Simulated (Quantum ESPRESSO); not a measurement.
## CdSe: pressure against volume, fitted and tested on a withheld row

System: CdSe, 1 Cd and 1 Se in the cell, space group F-43m. From the study “CdSe (F-43m): phonon frequency against volume, with a fit”.

Method: DFT LDA, scalar-relativistic, plane waves, GBRV ultrasoft pseudopotentials (Quantum ESPRESSO 7.5). Settings shared by all rows: cutoff 50 Ry, 10×10×10 k-mesh, fixed occupations, SCF threshold 1.00e-12 Ry.

Each row is one run; the cell is scaled evenly and the fractional positions agree within 0.0002.

Results; the value marked ? is withheld (times on 4 MPI ranks of Arm Neoverse V2, shared host):

```tsv
volume (Å³/atom)	pressure (GPa)	time
25.338	4.597	9.5 s
26.147	2.249	9.8 s
26.955	?	11 s
27.764	-1.403	12 s
28.573	-2.811	13 s
```

Choose a law, fit it, and give the withheld pressure (volume = 26.955 Å³/atom).

**Law.** The bulk modulus is B = −dP/d ln V, and it changes with volume, so the pressure is fitted as a parabola in u = ln(V/26.955). In symbols, P = c0 + c1 u + c2 u², with pressure in GPa.

**Fit.** Least squares on 4 rows gives c0 = 0.26759, c1 = -61.0612 and c2 = 143.029.

```tsv
volume (Å³/atom)	u	computed	fit	computed − fit
25.338	-0.061864	4.597	4.5924	0.0046
26.147	-0.030434	2.249	2.2584	-0.0094
27.764	0.029571	-1.403	-1.4130	0.0100
28.573	0.058293	-2.811	-2.8058	-0.0052
```

At V = 26.955, where u = 0, the slope gives B = −dP/d ln V = 61.1 GPa. The fit crosses zero pressure at u = 0.00443, V = 27.07 Å³/atom.

**Prediction.** At volume = 26.955 Å³/atom, u = 0, so the law predicts 0.2676 GPa. The computed value is 0.268 GPa, within one unit of its last digit of the prediction. The row lies between fitted rows, so this is an interpolation.

[Host names and launcher messages were left out of these logs when they were recorded.]

[Logs are printed without paths, hosts, clocks, repeated set-up lines and the standing remarks that a program may print on its own settings, such as how far it seeks lower states.]

[Hosts, paths, dates, database ids (printed as entryN), source tags and the programs' standing remarks are cut or masked in the printed files.]
